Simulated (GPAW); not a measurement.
# Energy-loss spectra of PbSe (Clausthalite) at finite momentum

What would EELS show for PbSe (Clausthalite) at finite q?

Main program and level: GPAW 26.7.0; DFT, LDA, plane-wave PAW (GPAW data sets), scalar-relativistic, RPA, finite momentum transfer.

## (1) The structure

The structure is cubic, space group Fm-3m (No. 225). Conventional cell: a = 6.121 Å, b = 6.121 Å, c = 6.121 Å, α = 90.00°, β = 90.00°, γ = 90.00°. Nearest to Pb lie 6 Se at 3.06 Å. Nearest to Se lie 6 Pb at 3.06 Å. Farther neighbours and most contacts between anions are not listed.

As a file:

```xyz
2
Lattice="0.0000 3.0606 3.0606 3.0606 0.0000 3.0606 3.0606 3.0606 0.0000" Properties=species:S:1:pos:R:3 pbc="T T T"
Pb    0.0000    0.0000    0.0000
Se    3.0606    3.0606    3.0606
```

## (2) Bands for the response

The response needs many more empty bands than the density does.

This step: DFT, LDA, plane-wave PAW (GPAW data sets), scalar-relativistic, bands at fixed density (GPAW 26.7.0).

nscf.py

```python
from ase.dft.bandgap import bandgap
from gpaw import GPAW, FermiDirac

calc = GPAW('gs.gpw').fixed_density(kpts={'size': (10, 10, 10), 'gamma': True}, nbands=59, convergence={'bands': 53},
                                    occupations=FermiDirac(0.05), txt='nscf.txt')
print('gap (eV)', bandgap(calc, output=None)[0])
print('direct gap (eV)', bandgap(calc, direct=True, output=None)[0])
print('top band over the Fermi level (eV)', min(calc.get_eigenvalues(kpt=k)[52] for k in range(len(calc.get_ibz_k_points()))) - calc.get_fermi_level())
calc.write('full.gpw', mode='all')
```

Launch:

```
$ OMP_NUM_THREADS=1 python nscf.py
```

Numbers of over 12 decimals in the logs are rounded to 6 here.

The program printed:

```text
Diagonalizing LCAO Hamiltonian
Converting LCAO to pw mode
convergence criteria:
- Maximum integral of absolute [eigenst]ate change: 4e-08 eV^2 / valence electron
maximum number of iterations: 150

SCF iterations
|iter     |      energy | eigst |  dens |
|iter:   1||             | +3.90 |       |
|iter:   2||             | +2.63 |       |
|iter:   3||             | +1.59 |       |
[...]
|iter:  12||             | -6.29 |       |
|iter:  13||             | -6.93 |       |
|iter:  14||             | -7.49c|       |
SCF steps: 14
  __  _  _
 | _ |_)|_||  |
 |__||  | ||/\| - 26.7.0

Versions:
  Python: 3.12.14
  ASE:    3.29.0
  Numpy:  2.5.5
  Scipy:  1.18.1
  Libxc:  7.0.0

Input parameters:
  mode=PW(ecut=500.0),
  convergence={'bands': 53},
  gpts=array([24, 24, 24]),
  kpts=MonkhorstPack(size=(10, 10, 10), gamma=True),
  maxiter=150,
  nbands=59,
  occupations=Occupations(name='fermi-dirac', width=0.05, fixmagmom=False),
  parallel={},
  xc=XC(name='LDA')

--- standard output ---
gap (eV) 0.144968
direct gap (eV) 0.144968
top band over the Fermi level (eV) 37.164260
```

Elapsed: 1.7 min, on 1 thread of Arm Neoverse V2, shared host; peak memory 0.22 GiB.

## (3) Loss at finite momentum

At finite momentum transfer the loss function −Im 1/ε shows plasmons and single-particle transitions.

This step: DFT, LDA, plane-wave PAW (GPAW data sets), scalar-relativistic, RPA, finite momentum transfer (GPAW 26.7.0).

eels.py

```python
import numpy as np
from gpaw.response.df import DielectricFunction

df = DielectricFunction('full.gpw', frequencies={'type': 'nonlinear', 'domega0': 0.03, 'omega2': 8},
                        ecut=50,
                        eta=0.15,
                        nbands=53,
                        txt='df.txt')
for i, q_c in enumerate([[0.1000000000, 0.0000000000, 0.0000000000], [0.2000000000, 0.0000000000, 0.0000000000], [0.3000000000, 0.0000000000, 0.0000000000], [0.4000000000, 0.0000000000, 0.0000000000]]):
    df.get_eels_spectrum(xc='RPA', q_c=np.array(q_c), filename=f'eels_{i}.csv')
```

Launch:

```
$ OMP_NUM_THREADS=1 python eels.py
```

The program printed:

```text
Using integrator: PointIntegrator
NonLinearFrequencyDescriptor(from 0.000 to 59.990 eV, 488 points)
Nonperiodic BCs:  [False False False]
Using integrator: PointIntegrator
NonLinearFrequencyDescriptor(from 0.000 to 59.990 eV, 488 points)
Nonperiodic BCs:  [False False False]
Using integrator: PointIntegrator

Calculating chi0 body with:
    Ground state adapter containing:
    Number of spins: 1
    Number of kpoints: 1000
    Number of irreducible kpoints: 47
    Number of completely occupied states: 9
    Number of partially occupied states: 11

    Linear response parametrization:
    q_c: [0.1, 0.0, 0.0]
    Number of frequency points: 488
    Planewave cutoff: 50.0
    Number of bands: 53
    Number of planewaves: 58
    Broadening (eta): 0.15

Integrating chi0 body.

Symmetries of q_c:
    Direct symmetries (Uq -> q): 6
    Indirect symmetries (TUq -> q): 0
In total 6 allowed symmetries.

220 groups of equivalent kpoints. 78.0% reduction.

Integral kind: spectral function
```

The job ended after 1.7 min (1 thread; peak memory 0.3 GiB).

Numbers from this step:

```
centre of weight of the strongest loss peak in the window : 14.91 eV
```

The loss function −Im 1/ε(q,E) has structure finer than the step of the table below, so its rows give means over 2 eV, whole bins alone (the curve runs from 0 to 36 eV). Peaks (eV: height): q = 0.18 Å⁻¹ 14.8: 2.49, 21.3: 1.20; q = 0.36 Å⁻¹ 15.1: 1.95, 19.7: 1.09, 21.3: 1.24; q = 0.53 Å⁻¹ 9.0: 0.863, 15.1: 1.55, 19.7: 1.13, 22.0: 1.38; q = 0.71 Å⁻¹ 8.8: 0.855, 15.4: 1.12, 21.9: 1.55.

The momentum lies along (-0.58, 0.58, 0.58); sum at mesh points, not converged in k. The loss function −Im 1/ε(q,E) by energy loss; means over each step:

| energy loss (eV) | q = 0.18 Å⁻¹ | q = 0.36 Å⁻¹ | q = 0.53 Å⁻¹ | q = 0.71 Å⁻¹ |
| --- | --- | --- | --- | --- |
| 2 | 0.0190 | 0.0170 | 0.0144 | 0.0107 |
| 4 | 0.0655 | 0.0460 | 0.0398 | 0.0401 |
| 6 | 0.236 | 0.167 | 0.108 | 0.0920 |
| 8 | 0.422 | 0.511 | 0.513 | 0.441 |
| 10 | 0.577 | 0.559 | 0.604 | 0.597 |
| 12 | 0.898 | 0.804 | 0.656 | 0.545 |
| 14 | 1.67 | 1.37 | 1.08 | 0.844 |
| 16 | 1.48 | 1.51 | 1.35 | 1.05 |
| 18 | 0.687 | 0.765 | 0.857 | 0.901 |
| 20 | 0.949 | 0.959 | 1.01 | 1.06 |
| 22 | 1.00 | 1.10 | 1.23 | 1.38 |
| 24 | 0.517 | 0.559 | 0.626 | 0.718 |
| 26 | 0.430 | 0.433 | 0.452 | 0.481 |
| 28 | 0.502 | 0.480 | 0.461 | 0.463 |
| 30 | 0.306 | 0.295 | 0.281 | 0.279 |
| 32 | 0.255 | 0.256 | 0.252 | 0.254 |
| 34 | 0.228 | 0.231 | 0.236 | 0.241 |

## (4) Summary of results

| Quantity | Value |
| --- | --- |
| centre of weight of the strongest loss peak in the window (loss at finite momentum, q = 0.18 per Å) | 14.9 eV |

**Reading.** At q = 0.18 Å⁻¹ the loss function has distinct maxima near 14.8 eV, 19.6 eV, 21.4 eV and 28.5 eV. Heights and fine structure depend on the k-mesh and the broadening typed. Spin-orbit coupling is left out although heavy atoms are present. The window ends at 36 eV, and stronger loss can lie above it. 

[Machine, clock and banner lines and Python warnings are left out of the logs.]

[Logs are printed without paths, hosts, clocks, repeated set-up lines and the standing remarks that a program may print on its own settings, such as how far it seeks lower states.]

[Hosts, paths, dates, database ids (printed as entryN), source tags and the programs' standing remarks are cut or masked in the printed files.]
